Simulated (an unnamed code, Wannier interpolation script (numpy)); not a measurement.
# Strain and the Hall conductivities of AgI

How sensitive is the Hall response of AgI to the lattice?

Program: the unnamed code. Level of theory: LDA, plane waves, spinors with spin–orbit coupling; Wannier interpolation. Results are calculated unless marked as measured.

This is a report of a sequence of runs, with most program output left out.

The database entry behind the starting cell lists a pressure of 6.4 GPa, so it need not match the best structure at ambient conditions.

### 1. Starting point

Symmetry: Fm-3m, No. 225, cubic system. Conventional cell: a = 5.857 Å, b = 5.857 Å, c = 5.857 Å, α = 90.00°, β = 90.00°, γ = 90.00°. Nearest to Ag lie 6 I at 2.93 Å. I has 6 Ag at 2.93 Å nearest. Farther neighbours and most contacts between anions are not listed.

As a file:

```cif
data_structure
_symmetry_space_group_name_H-M 'Fm-3m'
_symmetry_Int_Tables_number 225
_cell_length_a 5.8570
_cell_length_b 5.8570
_cell_length_c 5.8570
_cell_angle_alpha 90.000
_cell_angle_beta 90.000
_cell_angle_gamma 90.000
_cell_volume 200.92
loop_
_atom_site_label
_atom_site_type_symbol
_atom_site_symmetry_multiplicity
_atom_site_Wyckoff_symbol
_atom_site_fract_x
_atom_site_fract_y
_atom_site_fract_z
_atom_site_occupancy
Ag1 Ag 4 b 0.50000 0.00000 0.00000 1
I1 I 4 a 0.00000 0.00000 0.00000 1
```

The cell is taken from the Crystallography Open Database. 

### 2. Self-consistent run, the unnamed code

Without spin–orbit coupling the spin Hall conductivity of a non-magnetic crystal vanishes, so the run uses two-component states. It also sets the energy scale for the windows of the Wannier step. A path through the zone is solved too, as a test for the model.

input.yaml

```yaml
crystal:
  lattice:
    - [0.0, 2.9285, 2.9285]
    - [2.9285, 0.0, 2.9285]
    - [2.9285, 2.9285, 0.0]
  atoms:
    - { symbol: Ag, position: [0.5, 0.5, 0.5] }
    - { symbol: I, position: [0.0, 0.0, 0.0] }
kpoints:
  mp_grid: { grid: [6, 6, 6] }
  band_path:
    path:
      - [0.0, 0.0, 0.0]
      - [0.5, 0.0, 0.5]
      - [0.625, 0.25, 0.625]
      - [0.375, 0.375, 0.75]
      - [0.0, 0.0, 0.0]
      - [0.5, 0.5, 0.5]
    npoints: 15
scf:
  occupations: { method: fermi_dirac, width: 0.05 }
  n_extra_bands: 4
  max_iter: 120
hamiltonian:
  xc: lda
magnetization:
  noncollinear: true
  spin_orbit: true
output:
  write_bands: true
  eigenvalues: true
checkpoint:
  write: ck
```

Command:

```sh
dft run input.yaml --threads 4 --pin off --max-ram 9216MiB --backend cpu --events-out ev --progress --plain --runs-dir out
```

The job ended after 5.9 s (4 threads of AMD EPYC 9R45 (Zen 5), shared host; peak memory 0.58 GiB; 7.2 s of CPU time).

Read from the output:

| Property | Result |
| --- | --- |
| Fermi energy | 11.59 eV |

The run, held to time reversal, converged; its Fermi energy lies at 11.59 eV on this program's zero.

### 3. The Wannier set

Hall sums need up to millions of k-points, far too many to solve directly. Wannier functions carry the Hamiltonian from a coarse mesh to any point. States in the frozen window are kept exactly on the mesh, and the wide outer window gives the s and p orbitals states to project on.

Trial orbitals: Ag 5s, Ag 4d, I 5s and I 5p (20 spinor functions). The windows are counted from the Fermi energy of the run before: outer to 10.0 eV above it, frozen to -0.5 eV.

input.yaml, the sections that differ from step 2:

```yaml
kpoints:
  mp_grid: { grid: [6, 6, 6] }
checkpoint:
  read: ck
output:
  wannier:
    kmesh: [4, 4, 4]
    projections:
      - { species: Ag, l: s, shell: 5 }
      - { species: Ag, l: d, shell: 4 }
      - { species: I, l: s, shell: 5 }
      - { species: I, l: p, shell: 5 }
    seedname: w
    disentanglement: { window: [-2.71, 21.59], frozen_window: [-2.71, 11.12] }
# crystal, scf, hamiltonian, magnetization: as in step 2
```

Elapsed: 2.2 s, on 4 threads; peak memory 0.56 GiB; 5.8 s of CPU time.

The run warns that some states missed the solver's threshold; the test on the path below shows whether that reached the model.

The run wrote the overlaps, projections and energies for the next step.

### 4. Berry-phase sums

Now the model is summed over the zone. Several meshes show the convergence; the finer ones use the symmetry of the state to skip equivalent points.

A script picks the subspace from the projections, lowers the spread by a short descent, and takes spin and orbital operators from the orthonormalised projections. Pairs of states closer than 0.02 eV are damped in the spin and orbital sums (the key broadening serves the optics alone). Meshes are rounded to multiples of the Wannier mesh, and the results are averaged over the point group, which imposes its zeros and equalities. The tops of the windows are set anew from the energies on the Wannier mesh. 

berry.in

```
seed = w
model = projections
fermi_energy = 11.58660
temperature = 300
threads = 4
electrons = 18
meshes = 28 28 28  60 60 60  92 92 92
reduce_mesh = true
outer_window = -2.71 20.95
frozen_window = -2.71 11.37
subspace_iterations = 15
spread_steps = 150
start = atomic
broadening = 0.2
bands_file = bands.tsv
path = 0 0 0  0.5 0 0.5  0.625 0.25 0.625  0.375 0.375 0.75  0 0 0  0.5 0.5 0.5
check_window = 0.3
```

Command:

```sh
python berry.py berry.in
```

It took 6.5 s on 4 threads; peak memory 0.16 GiB; 22 s of CPU time.

The model misses the run's bands near the Fermi energy by more than 50 meV r.m.s. or 400 meV, so its sums are not taken as properties.

This step gave:

- least singular value of the projections: 0.4398
- miss along the path near the Fermi energy, r.m.s.: 0.07257 eV
- miss along the path near the Fermi energy, largest: 0.2799 eV

### 5. SCF on spinors, the unnamed code

The cell is changed (volume strain +0.060, counted from the unstrained cell), and the chain is run anew.

The cell differs from the one that the last finished run ended in (a 4.142 → 4.223 Å, b 4.142 → 4.223 Å, c 4.142 → 4.223 Å).

input.yaml, the sections that differ from step 3:

```yaml
crystal:
  lattice:
    - [0.0, 2.98593615, 2.98593615]
    - [2.98593615, 0.0, 2.98593615]
    - [2.98593615, 2.98593615, 0.0]
  atoms:
    - { symbol: Ag, position: [0.5, 0.5, 0.5] }
    - { symbol: I, position: [0.0, 0.0, 0.0] }
kpoints:
  mp_grid: { grid: [6, 6, 6] }
  band_path:
    path:
      - [0.0, 0.0, 0.0]
      - [0.5, 0.0, 0.5]
      - [0.625, 0.25, 0.625]
      - [0.375, 0.375, 0.75]
      - [0.0, 0.0, 0.0]
      - [0.5, 0.5, 0.5]
    npoints: 15
output:
  write_bands: true
  eigenvalues: true
checkpoint:
  write: ck
# scf, hamiltonian, magnetization: as in step 3
```

Command:

```sh
dft run input.yaml --threads 4 --pin off --max-ram 9216MiB --backend cpu --events-out ev --progress --plain --runs-dir out
```

Run time: 1.9 s. Hardware: 4 threads; peak memory 0.59 GiB.

This step gave:

```
Fermi energy                      : 10.51 eV
gap, the smaller of mesh and path : 0.013 eV
```

The run, held to time reversal, converged; its Fermi energy lies at 10.51 eV on this program's zero.

### 6. Wannier functions

The Wannier step is made anew for this run.

Trial orbitals: Ag 5s, Ag 4d, I 5s and I 5p (20 spinor functions). The windows are counted from the Fermi energy of the run before: outer to 10.0 eV above it, frozen to -0.4 eV.

input.yaml, the sections that differ from step 5:

```yaml
kpoints:
  mp_grid: { grid: [6, 6, 6] }
checkpoint:
  read: ck
output:
  wannier:
    kmesh: [4, 4, 4]
    projections:
      - { species: Ag, l: s, shell: 5 }
      - { species: Ag, l: d, shell: 4 }
      - { species: I, l: s, shell: 5 }
      - { species: I, l: p, shell: 5 }
    seedname: w
    disentanglement: { window: [-3.41, 20.51], frozen_window: [-3.41, 10.15] }
# crystal, scf, hamiltonian, magnetization: as in step 5
```

Wall time 2.2 s (4 threads); peak memory 0.57 GiB; 6 s of CPU time.

The run warns that some states missed the solver's threshold; the test on the path below shows whether that reached the model.

The run wrote the overlaps, projections and energies for the next step.

### 7. Interpolation on dense meshes

The script again builds its own model from the overlaps and sums it.

berry.in

```
seed = w
model = projections
fermi_energy = 10.51047
temperature = 300
threads = 4
electrons = 18
meshes = 28 28 28  60 60 60  92 92 92
reduce_mesh = true
outer_window = -3.41 19.73
frozen_window = -3.41 10.40
subspace_iterations = 15
spread_steps = 150
start = atomic
broadening = 0.05
bands_file = bands.tsv
path = 0 0 0  0.5 0 0.5  0.625 0.25 0.625  0.375 0.375 0.75  0 0 0  0.5 0.5 0.5
check_window = 0.3
```

Command:

```sh
python berry.py berry.in
```

Run time: 6.4 s. Hardware: 4 threads; peak memory 0.16 GiB.

The model misses the run's bands near the Fermi energy by more than 50 meV r.m.s. or 400 meV, so its sums are not taken as properties.

This step gave:

```
least singular value of the projections            : 0.4665
miss along the path near the Fermi energy, r.m.s.  : 0.05701 eV
miss along the path near the Fermi energy, largest : 0.2124 eV
```

### 8. The state with spin–orbit coupling, the unnamed code

The cell is changed (volume strain +0.030, counted from the unstrained cell), and the chain is run anew.

The cell differs from the one that the last finished run ended in (a 4.223 → 4.183 Å, b 4.223 → 4.183 Å, c 4.223 → 4.183 Å).

input.yaml, the sections that differ from step 6:

```yaml
crystal:
  lattice:
    - [0.0, 2.95749694, 2.95749694]
    - [2.95749694, 0.0, 2.95749694]
    - [2.95749694, 2.95749694, 0.0]
  atoms:
    - { symbol: Ag, position: [0.5, 0.5, 0.5] }
    - { symbol: I, position: [0.0, 0.0, 0.0] }
kpoints:
  mp_grid: { grid: [6, 6, 6] }
  band_path:
    path:
      - [0.0, 0.0, 0.0]
      - [0.5, 0.0, 0.5]
      - [0.625, 0.25, 0.625]
      - [0.375, 0.375, 0.75]
      - [0.0, 0.0, 0.0]
      - [0.5, 0.5, 0.5]
    npoints: 15
output:
  write_bands: true
  eigenvalues: true
checkpoint:
  write: ck
# scf, hamiltonian, magnetization: as in step 6
```

Command:

```sh
dft run input.yaml --threads 4 --pin off --max-ram 9216MiB --backend cpu --events-out ev --progress --plain --runs-dir out
```

The job ended after 1.9 s (4 threads; peak memory 0.57 GiB; 6.3 s of CPU time).

This step gave:

```yaml
fermi_energy: 11.03 eV
```

The run, held to time reversal, converged; its Fermi energy lies at 11.03 eV on this program's zero.

### 9. The Wannier set

Trial orbitals: Ag 5s, Ag 4d, I 5s and I 5p (20 spinor functions). The windows are counted from the Fermi energy of the run before: outer to 10.0 eV above it, frozen to -0.4 eV.

input.yaml, the sections that differ from step 8:

```yaml
kpoints:
  mp_grid: { grid: [6, 6, 6] }
checkpoint:
  read: ck
output:
  wannier:
    kmesh: [4, 4, 4]
    projections:
      - { species: Ag, l: s, shell: 5 }
      - { species: Ag, l: d, shell: 4 }
      - { species: I, l: s, shell: 5 }
      - { species: I, l: p, shell: 5 }
    seedname: w
    disentanglement: { window: [-3.07, 21.03], frozen_window: [-3.07, 10.62] }
# crystal, scf, hamiltonian, magnetization: as in step 8
```

The job ended after 2.1 s (4 threads; peak memory 0.57 GiB).

The run warns that some states missed the solver's threshold; the test on the path below shows whether that reached the model.

The run wrote the overlaps, projections and energies for the next step.

### 10. Interpolation on dense meshes

Changes to berry.in since step 7:

```diff
@@ -2,3 +2,3 @@
 model = projections
-fermi_energy = 10.51047
+fermi_energy = 11.02762
 temperature = 300
@@ -8,4 +8,4 @@
 reduce_mesh = true
-outer_window = -3.41 19.73
-frozen_window = -3.41 10.40
+outer_window = -3.07 20.32
+frozen_window = -3.07 10.87
 subspace_iterations = 15
```

Command:

```sh
python berry.py berry.in
```

Elapsed: 6.5 s, on 4 threads; peak memory 0.16 GiB.

The model misses the run's bands near the Fermi energy by more than 50 meV r.m.s. or 400 meV, so its sums are not taken as properties.

Numbers from this step:

```
least singular value of the projections            : 0.4535
miss along the path near the Fermi energy, r.m.s.  : 0.06449 eV
miss along the path near the Fermi energy, largest : 0.2445 eV
```

### 11. Results

```json
{
 "comparison": "none obtained"
}
```

**Reading.** Fewer than two runs gave values that stand (unstrained: the model missed its limits, volume strain +0.060: the model missed its limits and volume strain +0.030: the model missed its limits), so the series gives no comparison.

[Logs and program files are shortened in this print: banners, set-up blocks, solver, clock and traceback lines can be left out without a mark of their own.]

[Logs are printed without paths, hosts, clocks, repeated set-up lines and the standing remarks that a program may print on its own settings, such as how far it seeks lower states.]

[Hosts, paths, dates, database ids (printed as entryN), source tags and the programs' standing remarks are cut or masked in the printed files.]

[Where a cell is said to come from a database of computed structures, the database is the Materials Project.]

[Lattice constants of own cells that a recipe calls measured were typed without a cited source.]
